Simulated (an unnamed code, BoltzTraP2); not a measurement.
## RbErSe2: deformation potentials from strained cells: cost of one run

unnamed code; DFT PBEsol+U, scalar-relativistic, plane waves, PAW. The cell holds 4 atoms.

input.yaml

```yaml
crystal:
  lattice:
    - [2.0874352123, 1.2051811143, 7.8979603606]
    - [-2.0874352123, 1.2051811143, 7.8979603606]
    - [0.0, -2.410362731, 7.8979602839]
  atoms:
    - { symbol: Rb, position: [1.0, 0.0, 0.0] }
    - { symbol: Er, position: [0.5, 0.5, 0.5], spin: 3.28 }
    - { symbol: Se, position: [0.2314624492, 0.2314624492, 0.2314624492] }
    - { symbol: Se, position: [0.7685375508, 0.7685375508, 0.7685375508] }
kpoints:
  mp_grid: { grid: [6, 6, 6] }
hamiltonian:
  xc: pbesol
  hubbard: { sites: [{ species: Er, l: f, u_eff: 6.0 }] }
scf:
  occupations: { method: gaussian, width: 0.01 }
  n_extra_bands: 8
output:
  forces: true
  stress: true
  eigenvalues: true
  populations: true
  eigenstates:
    kpoints:
      - [0.0, 0.0, 0.5]
      - [0.0, 0.5, 0.0]
      - [0.5, 0.0, 0.0]
      - [0.0, -0.334780532, 0.334780532]
      - [-0.334780532, 0.0, 0.334780532]
      - [-0.334780532, 0.334780532, 0.0]
      - [0.5, 0.5, 0.5]
      - [0.0, 0.0, 0.0]
  write_potential: true
  volumetric_format: npy
magnetization:
  spin_polarized: true
relax:
  adjacent_minimum: "off"
  f_tol: 0.002
  max_steps: 30
```

Started as:

```console
$ dft run input.yaml --threads 2 --pin off --max-ram 5120MiB --backend cpu --events-out ev --progress --plain --runs-dir out
```

The cutoff in use is 420 eV. For reference, a run of the same kind (4 atoms, 85 k-points, 40 bands, 2,259 plane waves and two spins; 54 SCF cycles) took 98 s and 1.1 GiB on the same hardware.

In doubt: a part-filled 4f shell, where there is one, can sit in one of many states, so energies may not be the lowest and differences between runs may mislead.

Q: Estimate wall time and peak memory on 2 threads of Intel Xeon Platinum 8488C (Sapphire Rapids), shared host.

A cutoff of 420 eV is a sphere of radius 10.5 Å⁻¹, so a cell of 119 Å³ holds about V·G³/6π² = 2,330 plane waves. Symmetry cuts the 6×6×6 mesh from 216 to 32 points. The run has 32 k-points, 40 bands, 2,289 plane waves and two spins. Taking the work of a cycle as k-points × spins × bands × plane waves, that is 0.38 times the reference, or 37 s at the reference's 54 cycles. The run needed 61 SCF cycles over 3 ionic steps, which makes it about 42 s. One copy of the wavefunctions takes 0.087 GiB at 16 bytes a coefficient, against 0.23 GiB in the reference; grids, projectors and work arrays come on top. Measured: about 45 s, with a peak of 0.74 GiB. The estimate holds within 25 %.

[Launcher and loader lines and one remark on files are left out of these logs.]

[Logs are printed without paths, hosts, clocks, repeated set-up lines and the standing remarks that a program may print on its own settings, such as how far it seeks lower states.]

[Hosts, paths, dates, database ids (printed as entryN), source tags and the programs' standing remarks are cut or masked in the printed files.]
